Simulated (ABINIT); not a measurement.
## BN (P6_3/mmc): G0W0 in ABINIT against the screening cutoff in the self-energy

Wanted: the cheapest screening cutoff in the self-energy that holds the gap of BN (P6_3/mmc).

Program: ABINIT 10.8.3. Level of theory: PBE and many-body steps on it, plane waves. Results are calculated unless marked as measured.

The database entry behind the starting cell differs from later determinations by our own check (about 0.3 % short, minor phase), so it need not match the best structure at ambient conditions.

## Step 1: The structure

The structure is hexagonal, space group P6_3/mmc (No. 194). The conventional cell has a = 2.498 Å, b = 2.498 Å, c = 6.636 Å, α = 90.00°, β = 90.00°, γ = 120.00°. Nearest to B lie 3 N at 1.44 Å. Nearest to N lie 3 B at 1.44 Å. Farther neighbours and most contacts between anions are not listed.

The cell and positions come from the Crystallography Open Database and are kept as given unless a step says otherwise.

## Step 2: Screening, 3×3×2 mesh, 66 bands, screening to 176.9 eV

This step: ABINIT 10.8.3; RPA screening on PBE, plane waves, norm-conserving pseudopotentials.

The RPA dielectric matrix is built and inverted for each q.

Input file run.abi:

```
acell 3*1.0 Angstrom
rprim 
  2.498240000029 -0.000000000007 0.000000000000
  -1.249120000009 2.163539304779 0.000000000000
  0.000000000000 0.000000000000 6.635700000000
ntypat 2
znucl 5 7
natom 4
typat 1 1 2 2
xred 
  0.333333333333 0.666666666667 0.250000000000
  0.666666666667 0.333333333333 0.750000000000
  0.333333333333 0.666666666667 0.750000000000
  0.666666666667 0.333333333333 0.250000000000
pp_dirpath "pseudos"
pseudos "B.upf, N.upf"
ecut 36
ngkpt 3 3 2
nshiftk 1
shiftk 0 0 0
kptopt 1
chksymbreak 0
istwfk *1
occopt 1
irdwfk 1
optdriver 3
nband 66
ecuteps 6.5
inclvkb 2
awtr 1
symchi 1
indata_prefix "in"
outdata_prefix "out"
tmpdata_prefix "tmp"
```

Started as:

```bash
> OMP_NUM_THREADS=1 mpirun -n 4 abinit run.abi > log
```

The log of the run:

```text
.Version 10.8.3 of ABINIT. v10.8.2 released Aug 2026.

 Symmetries : space group P6_3/m m c (#194); Bravais hP (primitive hexag.)
[... echo of the input left out ...]
== DATASET  1 ==================================================================
-   mpi_nproc: 4, omp_nthreads: 1 (-1 if OMP is not activated)

--- !DatasetInfo
iteration_state: {dtset: 1, }
dimensions: {natom: 4, nkpt: 6, mband: 66, nsppol: 1, nspinor: 1, nspden: 1, mpw: 2505, }
cutoff_energies: {ecut:  36.0, pawecutdg:  -1.0, }
electrons: {nelect:   1.60000000E+01, charge:   0.00000000E+00, occopt:   1.00000000E+00, tsmear:   1.00000000E-02, }

 SCREENING: Calculation of the susceptibility and dielectric matrices

 Based on a program developped by R.W. Godby, V. Olevano, G. Onida, and L. Reining.
 Incorporated in ABINIT by V. Olevano, G.-M. Rignanese, and M. Torrent.
.Using double precision arithmetic ; gwpc =  8

[... cell and pseudopotentials left out ...]
--------------------------------------------------------------------------------

 ==== K-mesh for the wavefunctions ====
 Number of points in the irreducible wedge :     6
[... list of points left out ...]
 Together with 24 symmetry operations and time-reversal symmetry
 yields    18 points in the full Brillouin Zone.

 ==== Q-mesh for the screening function ====
 Number of points in the irreducible wedge :     6
[... list of points left out ...]
 Together with 24 symmetry operations and time-reversal symmetry
 yields    18 points in the full Brillouin Zone.

 setmesh: FFT mesh size selected  =    15x   15x   48
          total number of points  =        10800

 vcoul_init : cutoff-mode = AUXILIARY_FUNCTION
 q-points for optical limit:   1
     1)      0.000010    0.000020    0.000030

- screening: taking advantage of time-reversal symmetry
- Maximum band index for partially occupied states nbvw = 8
- Remaining bands to be divided among processors   nbcw = 58
- Number of bands treated by each node ~14

 Number of electrons calculated from density =   16.0000; Expected =   16.0000
 average of density, n =  0.066106
 r_s =    1.5342
 omega_plasma =   24.8013 [eV]

 calculating chi0 at frequencies [eV] :
  1    0.000000E+00    0.000000E+00
  2    0.000000E+00    2.480130E+01

--------------------------------------------------------------------------------
  q-point number  1        q = ( 0.000000, 0.000000, 0.000000) [r.l.u.]
--------------------------------------------------------------------------------
[... chi0 elements left out ...]
 For q-point:  0.000010 0.000020 0.000030
  dielectric constant =   4.7213
  dielectric constant without local fields =   5.0869

  Average fulfillment of the sum rule on Im[epsilon] for q-point    1 :     75.18  [%]
[... wings left out ...]
  q-point number  2        q = ( 0.333333, 0.000000, 0.000000) [r.l.u.]
--------------------------------------------------------------------------------
[... chi0 elements left out ...]
  Average fulfillment of the sum rule on Im[epsilon] for q-point    2 :     77.32  [%]

 [... 4 further q-points ...]
```

Run time: 3.5 s. Hardware: 4 MPI ranks of Arm Neoverse V2, shared host; peak memory 0.38 GiB.

Numbers from this step:

```yaml
eps_infinity_with_local_fields_on_this_mesh_along_the_program_s_q_direction: 4.721
the_same_without_local_fields: 5.087
plasma_frequency: 24.80 eV
plane_waves_in_the_screening_matrix: 189
```

Local fields lower ε∞ by 7 %. On a Γ-centred mesh this coarse the value itself is usually too large, while a short band sum pulls it down.

## Step 3: 0.7 Ha

This step: G0W0 on PBE, plane waves, norm-conserving pseudopotentials.

Edit run.abi of step 2 so:

```diff
@@ -25,8 +25,17 @@
 irdwfk 1
-optdriver 3
+optdriver 4
 nband 66
-ecuteps 6.5
-inclvkb 2
-awtr 1
-symchi 1
+gwcalctyp 0
+ecutsigx 36
+symsigma 1
+nkptgw 2
+kptgw 
+  0.3333333333 0.3333333333 0.5000000000
+  0.0000000000 0.0000000000 0.0000000000
+bdgw 
+  7 10
+  7 10
+ecuteps 0.7
+irdscr 1
+ppmodel 1
 indata_prefix "in"
```

The log of the run:

```text
.Version 10.8.3 of ABINIT. v10.8.2 released Aug 2026.

 Symmetries : space group P6_3/m m c (#194); Bravais hP (primitive hexag.)
[... echo of the input left out ...]
== DATASET  1 ==================================================================
-   mpi_nproc: 4, omp_nthreads: 1 (-1 if OMP is not activated)

--- !DatasetInfo
iteration_state: {dtset: 1, }
dimensions: {natom: 4, nkpt: 6, mband: 66, nsppol: 1, nspinor: 1, nspden: 1, mpw: 2505, }
cutoff_energies: {ecut:  36.0, pawecutdg:  -1.0, }
electrons: {nelect:   1.60000000E+01, charge:   0.00000000E+00, occopt:   1.00000000E+00, tsmear:   1.00000000E-02, }

 SIGMA: Calculation of the GW corrections

 Based on a program developped by R.W. Godby, V. Olevano, G. Onida, and L. Reining.
 Incorporated in ABINIT by V. Olevano, G.-M. Rignanese, and M. Torrent.
.Using double precision arithmetic ; gwpc =  8

[... cell and pseudopotentials left out ...]
--------------------------------------------------------------------------------

 ==== K-mesh for the wavefunctions ====
 Number of points in the irreducible wedge :     6
[... list of points left out ...]
 Together with 24 symmetry operations and time-reversal symmetry
 yields    18 points in the full Brillouin Zone.

 ==== Q-mesh for screening function ====
 Number of points in the irreducible wedge :     6
[... list of points left out ...]
 Together with 24 symmetry operations and time-reversal symmetry
 yields    18 points in the full Brillouin Zone.

 vcoul_init : cutoff-mode = AUXILIARY_FUNCTION
 q-points for optical limit:   1
     1)      0.000010    0.000020    0.000030
 setmesh: FFT mesh size selected  =    24x   24x   72
          total number of points  =        41472

 Number of electrons calculated from density =   16.0000; Expected =   16.0000
 average of density, n =  0.066106
 r_s =    1.5342
 omega_plasma =   24.8013 [eV]

 === KS Band Gaps ===
  >>>> For spin  1
   Minimum direct gap =   4.6865 [eV], located at k-point      :   0.3333  0.3333  0.5000
   Fundamental gap    =   4.6865 [eV], Top of valence bands at :   0.3333  0.3333  0.5000
                                       Bottom of conduction at :   0.3333  0.3333  0.5000
 SIGMA fundamental parameters:
 PLASMON POLE MODEL  1
 number of plane-waves for SigmaX                 2481
 number of plane-waves for SigmaC and W              5
 number of plane-waves for wavefunctions          2481
 number of bands                                    66
 number of independent spin polarizations            1
 number of spinorial components                      1
 number of k-points in IBZ                           6
 number of q-points in IBZ                           6
 number of symmetry operations                      24
 number of k-points in BZ                           18
 number of q-points in BZ                           18
 number of frequencies for dSigma/dE                 9
 frequency step for dSigma/dE [eV]                0.25
 number of omega for Sigma on real axis              0
 max omega for Sigma on real axis  [eV]           0.00
 zcut for avoiding poles [eV]                     0.10

 EPSILON^-1 parameters (SCR file):
 dimension of the eps^-1 matrix on file            189
 dimension of the eps^-1 matrix used                 5
 number of plane-waves for wavefunctions          2481
 number of bands                                    66
 number of q-points in IBZ                           6
 number of frequencies                               2
 number of real frequencies                          1
 number of imag frequencies                          1

 matrix elements of self-energy operator (all in [eV])

 Perturbative Calculation

--- !SelfEnergy_ee
iteration_state: {dtset: 1, }
kpoint     : [   0.333,    0.333,    0.500, ]
spin       : 1
KS_gap     :    4.686
QP_gap     :    7.327
Delta_QP_KS:    2.640
data: !SigmaeeData |
     Band     E0 <VxcDFT>   SigX SigC(E0)      Z dSigC/dE  Sig(E)    E-E0       E
        7   2.846 -16.653 -19.445   2.422   0.871  -0.149 -16.976  -0.322   2.524
        8   2.846 -16.653 -19.445   2.422   0.871  -0.149 -16.976  -0.322   2.524
        9   7.533 -10.898  -5.334  -2.915   0.875  -0.142  -8.579   2.318   9.851
       10   7.533 -10.898  -5.334  -2.915   0.875  -0.142  -8.579   2.318   9.851

--- !SelfEnergy_ee
iteration_state: {dtset: 1, }
kpoint     : [   0.000,    0.000,    0.000, ]
spin       : 1
KS_gap     :    6.597
QP_gap     :    8.291
Delta_QP_KS:    1.694
data: !SigmaeeData |
     Band     E0 <VxcDFT>   SigX SigC(E0)      Z dSigC/dE  Sig(E)    E-E0       E
        7   1.549 -18.475 -22.332   3.014   0.869  -0.151 -19.208  -0.732   0.817
        8   1.549 -18.475 -22.332   3.014   0.869  -0.151 -19.208  -0.732   0.817
        9   8.146  -8.633  -4.490  -3.052   0.882  -0.134  -7.671   0.962   9.108
       10  13.178 -13.714  -7.123  -3.748   0.857  -0.167 -11.277   2.437  15.615

== END DATASET(S) ==============================================================
================================================================================

 -outvars: echo values of variables after computation  --------
           etotal      0.0000000000E+00
            nband          66
             nkpt           6
          spgroup         194
 [... the other variables as echoed above ...]

 Calculation completed.
```

Run time: 2.1 s. Hardware: 4 MPI ranks; peak memory 0.09 GiB; 8 s of CPU time.

Numbers from this step:

| Property | Result |
| --- | --- |
| G0W0 gap on the points computed | 6.584 eV |
| starting gap on the mesh | 4.686 eV |
| k of the valence top | 0.3333, 0.3333, 0.5 |
| k of the conduction bottom | 0, 0, 0 |
| Z at the valence top | 0.871 |
| Z at the conduction bottom | 0.882 |
| least direct G0W0 gap on the computed points | 7.327 eV |

## Step 4: 1.3 Ha

Edit run.abi of step 3 so:

```diff
@@ -37,3 +37,3 @@
   7 10
-ecuteps 0.7
+ecuteps 1.3
 irdscr 1
```

The log of the run:

```text
.Version 10.8.3 of ABINIT. v10.8.2 released Aug 2026.

 Symmetries : space group P6_3/m m c (#194); Bravais hP (primitive hexag.)
[... echo of the input left out ...]
== DATASET  1 ==================================================================
-   mpi_nproc: 4, omp_nthreads: 1 (-1 if OMP is not activated)

--- !DatasetInfo
iteration_state: {dtset: 1, }
dimensions: {natom: 4, nkpt: 6, mband: 66, nsppol: 1, nspinor: 1, nspden: 1, mpw: 2505, }
cutoff_energies: {ecut:  36.0, pawecutdg:  -1.0, }
electrons: {nelect:   1.60000000E+01, charge:   0.00000000E+00, occopt:   1.00000000E+00, tsmear:   1.00000000E-02, }

 SIGMA: Calculation of the GW corrections

 Based on a program developped by R.W. Godby, V. Olevano, G. Onida, and L. Reining.
 Incorporated in ABINIT by V. Olevano, G.-M. Rignanese, and M. Torrent.
.Using double precision arithmetic ; gwpc =  8

[... cell and pseudopotentials left out ...]
--------------------------------------------------------------------------------

 ==== K-mesh for the wavefunctions ====
 Number of points in the irreducible wedge :     6
[... list of points left out ...]
 Together with 24 symmetry operations and time-reversal symmetry
 yields    18 points in the full Brillouin Zone.

 ==== Q-mesh for screening function ====
 Number of points in the irreducible wedge :     6
[... list of points left out ...]
 Together with 24 symmetry operations and time-reversal symmetry
 yields    18 points in the full Brillouin Zone.

 vcoul_init : cutoff-mode = AUXILIARY_FUNCTION
 q-points for optical limit:   1
     1)      0.000010    0.000020    0.000030
 setmesh: FFT mesh size selected  =    24x   24x   72
          total number of points  =        41472

 Number of electrons calculated from density =   16.0000; Expected =   16.0000
[...]
number of omega for Sigma on real axis              0
 max omega for Sigma on real axis  [eV]           0.00
 zcut for avoiding poles [eV]                     0.10

 EPSILON^-1 parameters (SCR file):
 dimension of the eps^-1 matrix on file            189
 dimension of the eps^-1 matrix used                13
 number of plane-waves for wavefunctions          2481
 number of bands                                    66
 number of q-points in IBZ                           6
 number of frequencies                               2
 number of real frequencies                          1
 number of imag frequencies                          1

 matrix elements of self-energy operator (all in [eV])

 Perturbative Calculation

--- !SelfEnergy_ee
iteration_state: {dtset: 1, }
kpoint     : [   0.333,    0.333,    0.500, ]
spin       : 1
KS_gap     :    4.686
QP_gap     :    6.972
Delta_QP_KS:    2.285
data: !SigmaeeData |
     Band     E0 <VxcDFT>   SigX SigC(E0)      Z dSigC/dE  Sig(E)    E-E0       E
        7   2.846 -16.653 -19.445   2.515   0.858  -0.165 -16.891  -0.237   2.609
        8   2.846 -16.653 -19.445   2.515   0.858  -0.165 -16.891  -0.237   2.609
        9   7.533 -10.898  -5.334  -3.195   0.865  -0.157  -8.849   2.048   9.581
[...]
--- !SelfEnergy_ee
iteration_state: {dtset: 1, }
kpoint     : [   0.000,    0.000,    0.000, ]
spin       : 1
KS_gap     :    6.597
QP_gap     :    7.887
Delta_QP_KS:    1.291
data: !SigmaeeData |
     Band     E0 <VxcDFT>   SigX SigC(E0)      Z dSigC/dE  Sig(E)    E-E0       E
[...]
9   8.146  -8.633  -4.490  -3.326   0.876  -0.142  -7.917   0.715   8.861
       10  13.178 -13.714  -7.123  -3.930   0.850  -0.176 -11.450   2.264  15.442

== END DATASET(S) ==============================================================
================================================================================

 -outvars: echo values of variables after computation  --------
           etotal      0.0000000000E+00
            nband          66
             nkpt           6
          spgroup         194
 [... the other variables as echoed above ...]

 Calculation completed.
```

It took 2.1 s on 4 MPI ranks; peak memory 0.09 GiB; 8 s of CPU time.

This step gave:

```
G0W0 gap on the points computed              : 6.252 eV
starting gap on the mesh                     : 4.686 eV
k of the valence top                         : 0.3333, 0.3333, 0.5
k of the conduction bottom                   : 0, 0, 0
Z at the valence top                         : 0.858
Z at the conduction bottom                   : 0.876
least direct G0W0 gap on the computed points : 6.972 eV
```

## Step 5: 2.3 Ha

The self-energy is evaluated for the states that the input lists, and the levels follow from it, in one-shot runs by the linearised quasiparticle equation.

Edit run.abi of step 4 so:

```diff
@@ -37,3 +37,3 @@
   7 10
-ecuteps 1.3
+ecuteps 2.3
 irdscr 1
```

The log of the run:

```text
.Version 10.8.3 of ABINIT. v10.8.2 released Aug 2026.

 Symmetries : space group P6_3/m m c (#194); Bravais hP (primitive hexag.)
[... echo of the input left out ...]
== DATASET  1 ==================================================================
-   mpi_nproc: 4, omp_nthreads: 1 (-1 if OMP is not activated)

--- !DatasetInfo
iteration_state: {dtset: 1, }
dimensions: {natom: 4, nkpt: 6, mband: 66, nsppol: 1, nspinor: 1, nspden: 1, mpw: 2505, }
cutoff_energies: {ecut:  36.0, pawecutdg:  -1.0, }
[...]
Band     E0 <VxcDFT>   SigX SigC(E0)      Z dSigC/dE  Sig(E)    E-E0       E
[...]
9   8.146  -8.633  -4.490  -3.584   0.866  -0.154  -8.148   0.485   8.630
       10  13.178 -13.714  -7.123  -4.127   0.832  -0.201 -11.663   2.051  15.229

== END DATASET(S) ==============================================================
================================================================================

 -outvars: echo values of variables after computation  --------
           etotal      0.0000000000E+00
            nband          66
             nkpt           6
          spgroup         194
 [... the other variables as echoed above ...]

 Calculation completed.
```

It took 2.2 s on 4 MPI ranks; peak memory 0.11 GiB.

This step gave:

- G0W0 gap on the points computed: 5.934 eV
- starting gap on the mesh: 4.686 eV
- k of the valence top: 0.3333, 0.3333, 0.5
- k of the conduction bottom: 0, 0, 0
- least direct G0W0 gap on the computed points: 6.321 eV

The gap on the mesh goes from 4.69 eV to 5.93 eV, a correction of +1.25 eV.

(Continued in part 2 of 2.)

[Paths, hosts, dates, memory and timing lines, banners, echoed tables and standing remarks are left out of the program output.]

[Logs are printed without paths, hosts, clocks, repeated set-up lines and the standing remarks that a program may print on its own settings, such as how far it seeks lower states.]

[Runs of the session that timed out or met a known fault of the program may be left out.]

[Hosts, paths, dates, database ids (printed as entryN), source tags and the programs' standing remarks are cut or masked in the printed files.]

[G0W0 gaps are taken among the corrected bands and points alone; a level outside them can change the order at an edge.]

[Where the unnamed code stands beside ABINIT at settings called matched, ABINIT's density can come from a denser mesh and the files from another edition; pairs whose starting gaps differed by over 0.03 eV were left out, so agreement reads better than it is.]
